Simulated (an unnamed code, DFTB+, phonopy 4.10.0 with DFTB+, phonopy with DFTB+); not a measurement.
# SnSb (Pm-3m): a ladder of cost for phonons, part 2 of 3

What does a cheap method lose on the vibrations of SnSb (Pm-3m)?

unnamed code; DFT LDA, scalar-relativistic, plane waves, PAW (first level; the others are named where they enter).

So far. Step 4 (Tight relaxation): The pressure is down to 0.004 GPa, small enough for phonons. Step 5 (Reference phonons by linear response): The lowest mode on the 3×3×3 mesh, acoustic ones at Γ apart, lies at 26 cm⁻¹. Between the solved points the interpolation dips to 37i cm⁻¹, which a larger supercell would have to confirm.

### Step 6. Displaced cells, DFTB+ GFN1-xTB

Moving one atom of a 3×3×3 supercell by 0.03 Å and reading all forces gives a row of force constants; symmetry keeps the number of cells small. Extended tight binding keeps a minimal basis and fitted matrix elements, to save cost against DFT; its parameters were fitted to molecules.

This step: GFN1-xTB tight binding, periodic (DFTB+ 25.1).

File forces.py:

```python
import os
import numpy as np
from ase.io import read, write
from ase.units import Rydberg
from ase.calculators.dftb import Dftb
from glob import glob

def calculator(label):
    return Dftb(label=label, directory=label, kpts={'size': (4, 4, 4), 'gamma': True}, Hamiltonian_='xTB', Hamiltonian_Method='GFN1-xTB', Hamiltonian_SCCTolerance=1e-8, Hamiltonian_MaxSCCIterations=200, Hamiltonian_Filling='Fermi { Temperature [K] = 1160 }', Hamiltonian_Mixer='Broyden { MixingParameter = 0.1 }')

forces = []
for name in sorted(glob('POSCAR-*')):
    atoms = read(name, format='vasp')
    atoms.calc = calculator(name.replace('POSCAR', 'disp'))
    forces.append(atoms.get_forces())
    print(name, 'energy', round(atoms.get_potential_energy(), 6), 'eV  largest force', round(float(abs(forces[-1]).max()), 5), 'eV/A', flush=True)
np.save('forces.npy', np.array(forces))
```

File POSCAR:

```
Sn Sb
 1.0000000000000000
     3.7141345059190671    0.0000000000000000   -0.0000000000000000
     0.0000000000000000    3.7141345059190671    0.0000000000000000
     0.0000000000000000    0.0000000000000000    3.7141345059190671
 Sn  Sb 
   1   1
Direct
  0.5000000000000000  0.5000000000000000  0.5000000000000000
 -0.0000000000000000 -0.0000000000000000  0.0000000000000000
```

File displace.py:

```python
import phonopy
from phonopy.interface.calculator import read_crystal_structure, write_supercells_with_displacements
cell, info = read_crystal_structure('POSCAR', interface_mode='vasp')
ph = phonopy.Phonopy(cell, supercell_matrix=[3, 3, 3], primitive_matrix='P')
ph.generate_displacements(distance=0.03)
write_supercells_with_displacements('vasp', ph.supercell, ph.supercells_with_displacements)
ph.save('phonopy_disp.yaml')
print(len(ph.supercells_with_displacements), 'displaced supercells of', len(ph.supercell), 'atoms')
```

Command:

```bash
$ python displace.py
$ OMP_NUM_THREADS=2 python forces.py
```

The program printed:

```text
POSCAR-001 energy -3791.798679 eV  largest force 0.04365 eV/A
POSCAR-002 energy -3791.798694 eV  largest force 0.04508 eV/A
```

The largest force component is 0.045 eV/Å.

### Step 7. From forces to phonons, DFTB+ GFN1-xTB

Forces over shifts give the constants, symmetry fills in the rest, and the drift of the forces is removed so that the acoustic modes vanish at Γ. Only wavevectors that fit the supercell are exact.

File phonons.py:

```python
import numpy as np
import phonopy

ph = phonopy.load('phonopy_disp.yaml', produce_fc=False, is_nac=False)
f = np.load('forces.npy')
ph.forces = f - f.mean(axis=1, keepdims=True)
ph.produce_force_constants()
ph.symmetrize_force_constants()
ph.run_mesh([3, 3, 3], is_gamma_center=True)
m = ph.get_mesh_dict()
for q, w, x in zip(m['qpoints'], m['weights'], m['frequencies']):
    print('q', np.round(q, 4), 'weight', w, 'THz', np.round(x, 3))
ph.run_mesh([15, 15, 15], is_gamma_center=True)
ph.run_thermal_properties(temperatures=[100, 300], cutoff_frequency=0.05)
for t, F, S, C in zip(*ph.thermal_properties.thermal_properties):
    print(f'T {t:.0f} K  F {F:.3f} kJ/mol  S {S:.3f} J/K/mol  Cv {C:.3f} J/K/mol')
```

Command:

```bash
$ python phonons.py
```

The program printed:

```text
<dir> DeprecationWarning: get_mesh_dict() is deprecated. Use the mesh property to access the Mesh result object; its qpoints, weights, frequencies, eigenvectors, and group_velocities attributes replace the dict keys.
  m = ph.get_mesh_dict()
q [0. 0. 0.] weight 1 THz [-0.    -0.     0.     2.839  2.839  2.839]
q [0.3333 0.     0.    ] weight 6 THz [1.456 1.953 1.953 2.214 2.604 2.604]
q [0.3333 0.3333 0.    ] weight 12 THz [-1.424  1.207  1.359  1.579  2.123  2.326]
q [0.3333 0.3333 0.3333] weight 8 THz [-1.275  0.712  1.493  1.493  2.531  2.531]
T 100 K  F -0.616 kJ/mol  S 50.638 J/K/mol  Cv 38.617 J/K/mol
T 300 K  F -15.925 kJ/mol  S 94.914 J/K/mol  Cv 41.158 J/K/mol
```

Worked out from the results:

```
share of modes beyond 3i cm⁻¹ on the dense interpolated mesh       : 0.1681
lowest frequency on the path                                       : -56.26 cm⁻¹
highest optical zone-centre mode (no LO-TO term)                   : 94.69 cm⁻¹
lowest optical zone-centre mode                                    : 94.69 cm⁻¹
lowest mode on the q mesh (acoustic ones at the zone centre apart) : -47.51 cm⁻¹
```

No LO-TO term; unit eigenvectors of the mass-weighted matrix. Modes at Γ, with each element's share of the kinetic energy:

```csv
mode,frequency (cm⁻¹),symmetry,Sn %,Sb %
1,0.0,T1u,49,51
2,0.0,T1u,49,51
3,0.0,T1u,49,51
4,94.7,T1u,51,49
5,94.7,T1u,51,49
6,94.7,T1u,51,49
```

Frequencies (cm⁻¹) at each irreducible wavevector; negative means imaginary. Frequencies by wavevector:

```csv
q (fractions),star,mode 1,mode 2,mode 3,mode 4,mode 5,mode 6
0 0 0,1,0,0,0,94.69,94.69,94.69
0.3333 0 0,6,48.55,65.15,65.15,73.86,86.85,86.85
0.3333 0.3333 0,12,-47.51,40.28,45.32,52.68,70.81,77.6
0.3333 0.3333 0.3333,8,-42.52,23.74,49.8,49.8,84.43,84.43
```

Phonopy, no LO-TO term. Phonon branches along the path, in cm⁻¹:

```csv
point,branch 1,branch 2,branch 3,branch 4,branch 5,branch 6
Γ,0,0,0,95,95,95
halfway,41,54,54,81,89,89
X,54,67,75,75,84,84
halfway,-13,28,56,62,67,73
M,-56,-56,28,45,45,60
halfway,-40,53,62,77,77,83
Γ,0,0,0,95,95,95
halfway,37,40,40,53,80,80
R,57,57,57,79,79,79
halfway,-41,-33,39,54,85,86
X,54,67,75,75,84,84
jump to R,57,57,57,79,79,79
halfway,26,26,58,59,60,60
M,-56,-56,28,45,45,60
```

The phonon branches as a text plot (rows in cm⁻¹):

```
     93 |***                  ********
     86 |  ******            ** *   * *  **      *********
     80 |   **   **        *** *     ** *  ******  *   ** *
     74 |     ******       ** *        *      * * *    *** *
     67 |     *** ****    * * *      **         **     ***  *
     61 |    *   **** ****  **         *    *** * *   **    *****
     55 |   *  **    *     *   *        *  *** *** ***  ****  *
     48 |    **  *  * ***  *  *     *     *   *       *    *  ***
     42 |   *     ** *  *****  **       **      **** * *
     36 |  *          *  *             *** *        *       *  *
     29 |  *           **       *  *  *     **   *    *         *
     23 | *        *             *   *    *       *          *
     17 | *                      *  *
     10 |*
      4 |                 *        *
     -2 |                         *
     -9 |                        *
    -15 |           *           *
    -21 |                      *                  *  **
    -28 |           *         *            *
    -34 |            *       *           *         **         *
    -40 |            *   *                *         **
    -47 |                  **
    -53 |             *****                                    **
         Γ      X      M          Γ            R        X|R     M
```

Phonopy on the run's constants, 15x15x15 mesh, Gaussian sigma 2.0 cm-1. The phonon density of states by wavenumber; read off at these points; values in 1/cm⁻¹/cell:

```csv
wavenumber (cm⁻¹),Sb,Sn
-60.0,4.6e-5,5.9e-5
-50.0,0.00404,0.00518
-40.0,0.0180,0.0161
-38.4,0.0189,0.0169
-30.0,0.0163,0.0217
-20.0,0.00957,0.0120
-10.0,0.00505,0.00527
0.0,6.5e-4,6.9e-4
10.0,0.00307,0.00302
20.0,0.00773,0.00894
30.0,0.0137,0.0145
40.0,0.0193,0.0208
50.0,0.0296,0.0287
60.0,0.0531,0.0400
61.5,0.0551,0.0418
70.0,0.0505,0.0493
75.7,0.0622,0.0538
80.0,0.0511,0.0552
83.4,0.0431,0.0600
90.0,0.0163,0.0188
100.0,1.0e-4,1.0e-4
```

The thermal lines of the log leave the imaginary modes out and are not taken as results.

The top of the spectrum, reached at another wavevector, goes from 102 cm⁻¹ in the first level to 96 cm⁻¹ in the same cell, which was relaxed with LDA and not with GFN1-xTB. An imaginary mode of 48i cm⁻¹ appears.

### Step 8. Side by side: unnamed-code LDA and DFTB+ GFN1-xTB

Modes are matched by rank at each shared wavevector, so modes of unlike symmetry can be paired where their order differs.

Worked out from the results:

```
root-mean-square difference             : 26.62 cm⁻¹
largest difference                      : 73.82 cm⁻¹
root-mean-square difference on the path : 26.2 cm⁻¹
largest difference on the path          : 87.6 cm⁻¹
```

The 12 of 21 modes that differ most. Frequencies side by side:

```csv
q (reciprocal lattice),mode,unnamed-code LDA (cm⁻¹),DFTB+ GFN1-xTB (cm⁻¹)
0 0 0,4,78.48,94.69
0 0 0,5,78.48,94.69
0 0 0,6,78.48,94.69
0 0 0.3333,2,46.8,65.15
0 0 0.3333,5,69.6,86.85
0 0.3333 0.3333,1,26.31,-47.51
0 0.3333 0.3333,5,87.35,70.81
0 0.3333 0.3333,6,99.23,77.6
0.3333 0.3333 0.3333,1,26.46,-42.52
0.3333 0.3333 0.3333,2,59.95,23.74
0.3333 0.3333 0.3333,3,66.46,49.8
0.3333 0.3333 0.3333,4,66.46,49.8
```

Lines: unnamed-code LDA. The phonon branches at the labelled points (cm⁻¹):

```csv
point,branch 1,branch 2,branch 3,branch 4,branch 5,branch 6
Γ,0,0,0,78,78,78
halfway,38,38,62,73,73,74
X,59,59,62,62,74,84
halfway,33,42,44,50,92,94
M,-36,30,30,34,102,102
halfway,24,44,57,63,78,90
Γ,0,0,0,78,78,78
halfway,28,53,53,64,89,89
R,84,84,84,87,87,87
halfway,-34,30,83,85,86,87
X,59,59,62,62,74,84
R,84,84,84,87,87,87
halfway,54,64,64,66,94,94
M,-36,30,30,34,102,102
```

The same for DFTB+ GFN1-xTB:

```csv
point,branch 1,branch 2,branch 3,branch 4,branch 5,branch 6
Γ,0,0,0,95,95,95
X,54,67,75,75,84,84
M,-56,-56,28,45,45,60
Γ,0,0,0,95,95,95
R,57,57,57,79,79,79
X,54,67,75,75,84,84
R,57,57,57,79,79,79
M,-56,-56,28,45,45,60
```

The first set of phonon branches as a text plot (rows in cm⁻¹):

```
     98 |           *********             **                  ***
     92 |          **     *             **  *     **       ***
     85 |      ****        **                **************
     79 |***  *  **          *  ***** **    *** *    ****  *
     72 |  ******            ***     ***   *    *        *  *
     65 |   ****             **         * ***    *     **   **
     59 |      ****         *        **  **      *      **
     52 |     *   **       **  *        *         *     *    **
     46 |  * *     ***    **        *  *   *           *
     39 |   *      ****  *  *** *     *           **   *       **
     33 |             ***            *              *           *
     26 | **             ****  *   *    * *          **       *
     19 |           *        ** **  *
     13 |**                    ***       *
      6 |*                       * *
      0 |                         *
     -7 |                 *
    -14 |            *                             *
    -20 |
    -27 |                *                            *        *
    -33 |             ***                           *           *
    -40 |                                            *
    -46 |
    -53 |
         Γ      X      M          Γ            R         R      M
```

Differences on the mesh leave out the acoustic modes at Γ and count each listed wavevector once.

The largest difference on the solved modes is 73.8 cm⁻¹, 73 % of the first level's highest frequency, between 26 and 48i cm⁻¹ as paired by rank.

### Step 9. Relaxing the cell, DFTB+ GFN1-xTB

A level has its own equilibrium cell, which is sought here; levels that aren't relaxed below take the first one's cell. 

File relax.py:

```python
import os
import numpy as np
from ase.io import read, write
from ase.units import Rydberg
from ase.calculators.dftb import Dftb
from ase.constraints import FixSymmetry
from ase.optimize import BFGS
from ase.filters import FrechetCellFilter

def calculator(label):
    return Dftb(label=label, directory=label, kpts={'size': (12, 12, 12), 'gamma': True}, Hamiltonian_='xTB', Hamiltonian_Method='GFN1-xTB', Hamiltonian_SCCTolerance=1e-8, Hamiltonian_MaxSCCIterations=200, Hamiltonian_Filling='Fermi { Temperature [K] = 1160 }', Hamiltonian_Mixer='Broyden { MixingParameter = 0.1 }')

atoms = read('POSCAR')
atoms.set_constraint(FixSymmetry(atoms))
atoms.calc = calculator('relax')
opt = BFGS(FrechetCellFilter(atoms), trajectory='relax.traj')
if not opt.run(fmax=0.002, steps=60):
    raise RuntimeError('relaxation not converged')
print('cell', atoms.cell.cellpar().round(4), 'volume per atom', round(atoms.get_volume() / len(atoms), 4))
atoms.set_constraint()
if not os.environ.get('OMPI_COMM_WORLD_RANK', '0').strip('0'):
    write('POSCAR_relaxed', atoms, format='vasp', direct=True, parallel=False)
```

POSCAR is that of step 6.

Command:

```bash
$ OMP_NUM_THREADS=2 python relax.py
```

The program printed:

```text
[clock times left out]
Step          Energy          fmax
BFGS:    0     -140.437012        3.497987
BFGS:    1     -140.937280        2.668391
BFGS:    2     -141.412399        1.792572
BFGS:    3     -141.479093        0.406834
BFGS:    4     -141.497500        0.041721
BFGS:    5     -141.498754        0.001388
cell [ 3.4296  3.4296  3.4296 90.     90.     90.    ] volume per atom 20.169
```

Relaxation path:

```csv
step,energy less that of the first step (eV),volume (Å³)
1,0.0000,51.24
2,-0.5003,47.54
3,-0.9754,37.35
4,-1.0421,41.15
5,-1.0605,40.42
6,-1.0617,40.34
```

```csv
"conventional cell, symmetrised",before,after,change
a (Å),3.714,3.430,-7.7 %
b (Å),3.714,3.430,-7.7 %
c (Å),3.714,3.430,-7.7 %
volume (Å³/atom),25.62,20.17,-21.3 %
```

The relaxed structure:

```cif
data_structure
_symmetry_space_group_name_H-M 'P 1'
_symmetry_Int_Tables_number 1
_cell_length_a 3.4296
_cell_length_b 3.4296
_cell_length_c 3.4296
_cell_angle_alpha 90.000
_cell_angle_beta 90.000
_cell_angle_gamma 90.000
_cell_volume 40.34
loop_
_atom_site_label
_atom_site_type_symbol
_atom_site_fract_x
_atom_site_fract_y
_atom_site_fract_z
_atom_site_occupancy
Sn1 Sn 0.50000 0.50000 0.50000 1
Sb2 Sb 0.00000 0.00000 0.00000 1
```

Worked out from the results:

```yaml
volume_per_atom: 20.17 Å³
```

Its volume is 21.3 % below that of the first level.

### Step 10. Displaced cells, DFTB+ GFN1-xTB (own cell)

forces.py is that of step 6.

File POSCAR:

```
Sn Sb
 1.0000000000000000
     3.4295594000000009    0.0000000000000000    0.0000000000000000
     0.0000000000000000    3.4295594000000009    0.0000000000000000
     0.0000000000000000    0.0000000000000000    3.4295594000000009
 Sn  Sb 
   1   1
Direct
  0.5000000000000000  0.5000000000000000  0.5000000000000000
  0.0000000000000000  0.0000000000000000  0.0000000000000000
```

displace.py is that of step 6.

Command:

```bash
$ python displace.py
$ OMP_NUM_THREADS=2 python forces.py
```

The program printed:

```text
POSCAR-001 energy -3820.462686 eV  largest force 0.24865 eV/A
POSCAR-002 energy -3820.462817 eV  largest force 0.24186 eV/A
```

The largest force component is 0.25 eV/Å.

### Step 11. From forces to phonons, DFTB+ GFN1-xTB (own cell)

phonons.py is that of step 7.

Command:

```bash
$ python phonons.py
```

The program printed:

```text
<dir> DeprecationWarning: get_mesh_dict() is deprecated. Use the mesh property to access the Mesh result object; its qpoints, weights, frequencies, eigenvectors, and group_velocities attributes replace the dict keys.
  m = ph.get_mesh_dict()
q [0. 0. 0.] weight 1 THz [-0.   -0.    0.    5.39  5.39  5.39]
q [0.3333 0.     0.    ] weight 6 THz [3.113 3.113 3.423 4.731 4.773 4.773]
q [0.3333 0.3333 0.    ] weight 12 THz [-0.437  2.944  3.588  4.293  5.272  5.505]
q [0.3333 0.3333 0.3333] weight 8 THz [2.515 3.171 3.171 4.743 5.276 5.276]
T 100 K  F 3.354 kJ/mol  S 30.984 J/K/mol  Cv 37.162 J/K/mol
T 300 K  F -8.380 kJ/mol  S 79.476 J/K/mol  Cv 48.071 J/K/mol
```

Numbers from this step:

* share of modes beyond 3i cm⁻¹ on the dense interpolated mesh: 0.0016
* lowest frequency on the path: -15.84 cm⁻¹
* highest optical zone-centre mode (no LO-TO term): 179.8 cm⁻¹
* lowest optical zone-centre mode: 179.8 cm⁻¹
* lowest mode on the q mesh (acoustic ones at the zone centre apart): -14.58 cm⁻¹

No LO-TO term; unit eigenvectors of the mass-weighted matrix. The modes at Γ (shares of kinetic energy by element, %):

```csv
mode,frequency (cm⁻¹),symmetry,Sn %,Sb %
1,0.0,T1u,49,51
2,0.0,T1u,49,51
3,0.0,T1u,49,51
4,179.8,T1u,51,49
5,179.8,T1u,51,49
6,179.8,T1u,51,49
```

Frequencies (cm⁻¹) at each irreducible wavevector; negative means imaginary. Frequencies by wavevector:

```csv
q (fractions),star,mode 1,mode 2,mode 3,mode 4,mode 5,mode 6
0 0 0,1,0,0,0,179.8,179.8,179.8
0.3333 0 0,6,103.8,103.8,114.2,157.8,159.2,159.2
0.3333 0.3333 0,12,-14.58,98.19,119.7,143.2,175.9,183.6
0.3333 0.3333 0.3333,8,83.9,105.8,105.8,158.2,176,176
```

Phonopy, no LO-TO term. The phonon branches at the labelled points (cm⁻¹):

```csv
point,branch 1,branch 2,branch 3,branch 4,branch 5,branch 6
Γ,0,0,0,180,180,180
halfway,82,82,93,166,168,168
X,132,132,140,142,142,142
halfway,73,79,126,139,177,179
M,-12,-12,121,137,192,192
halfway,8,105,134,152,155,178
Γ,0,0,0,180,180,180
halfway,83,83,104,152,178,178
R,142,142,142,149,149,149
halfway,64,73,149,151,171,174
X,132,132,140,142,142,142
jump to R,142,142,142,149,149,149
halfway,87,87,136,140,179,179
M,-12,-12,121,137,192,192
```

The phonon branches as a text plot (rows in cm⁻¹):

```
    187 |           ********                                  ***
    179 |**        **      ****************                 **
    170 |  **      *        * **    *      *     ******
    161 |    *   **          **      *    ***** *      *   *
    153 |     *  *          **          **    *********** *
    144 |      *****       *          **       ***   ********
    135 |      **   *******  *                *        **** *****
    127 |     ** *****                **    ***         *     **
    118 |        *    ******* *            *    *      **  *    *
    109 |     *   *                  *    * **   *     *
    101 |    *             *            *        *          *
     92 |   **     *         * *         * *      *
     84 |   *      *                    * *        *  *      *
     75 |                 *   *     *  *           ****
     66 |  *        *                               **
     58 |  *        *          **     *                       *
     49 |            *   *           *
     40 |                       *  *
     32 | *                      *  *                          *
     23 |             * *        *
     14 |*                   ****  *
      6 |              *         *                              *
     -3 |                         *
    -11 |               *****
         Γ      X      M          Γ            R        X|R     M
```

The phonon density of states has structure finer than the step of the table below, so its rows give means over 5 cm⁻¹, whole bins alone (the curve runs from -25.5 to 207 cm⁻¹). Peaks (cm⁻¹: height): Sb 44.6: 0.0106, 56.3: 0.0179, 128.0: 0.0356, 176.2: 0.0472; Sn 44.6: 0.0101, 56.3: 0.0167, 128.0: 0.0167, 142.6: 0.0399, 176.2: 0.0477.

Phonopy on the run's constants, 17x17x17 mesh, Gaussian sigma 2.0 cm-1. Table of phonon density of states by wavenumber; means over each step; values in 1/cm⁻¹/cell:

```csv
wavenumber (cm⁻¹),Sb,Sn
-20,8.3e-5,7.9e-5
-15,5.2e-4,5.1e-4
-10,3.5e-4,3.5e-4
-5,3.7e-5,3.6e-5
0,4.7e-5,4.7e-5
5,1.4e-4,1.4e-4
10,0.00157,0.00154
15,0.00248,0.00243
20,0.00304,0.00298
25,0.00509,0.00495
30,0.00311,0.00301
35,0.00502,0.00489
40,0.00903,0.00876
45,0.00952,0.00911
50,0.00543,0.00516
55,0.0149,0.0140
60,0.0133,0.0121
65,0.0107,0.00961
70,0.0132,0.0123
75,0.0136,0.0131
80,0.0144,0.0138
85,0.0147,0.0136
90,0.0124,0.0115
95,0.0116,0.0106
100,0.0142,0.0122
105,0.0121,0.0101
110,0.0127,0.0102
115,0.0173,0.0140
120,0.0223,0.0121
125,0.0335,0.0134
130,0.0297,0.0134
135,0.0207,0.0139
140,0.0146,0.0344
145,0.0142,0.0367
150,0.0170,0.0294
155,0.0223,0.0299
160,0.0248,0.0301
165,0.0312,0.0341
170,0.0357,0.0373
175,0.0450,0.0457
180,0.0383,0.0385
185,0.0216,0.0217
190,0.00777,0.00781
195,5.5e-4,5.6e-4
200,1.2e-6,1.2e-6
```

The thermal lines of the log leave the imaginary modes out and are not taken as results.

The highest mode goes from 102 cm⁻¹ in the first level to 192 cm⁻¹, in a cell 21.3 % smaller, which alone would push it that way. An imaginary mode of 15i cm⁻¹ appears.

(Continued in part 3 of 3.)

[Host names and launcher messages were left out of these logs when they were recorded.]

[Logs are printed without paths, hosts, clocks, repeated set-up lines and the standing remarks that a program may print on its own settings, such as how far it seeks lower states.]

[Hosts, paths, dates, database ids (printed as entryN), source tags and the programs' standing remarks are cut or masked in the printed files.]
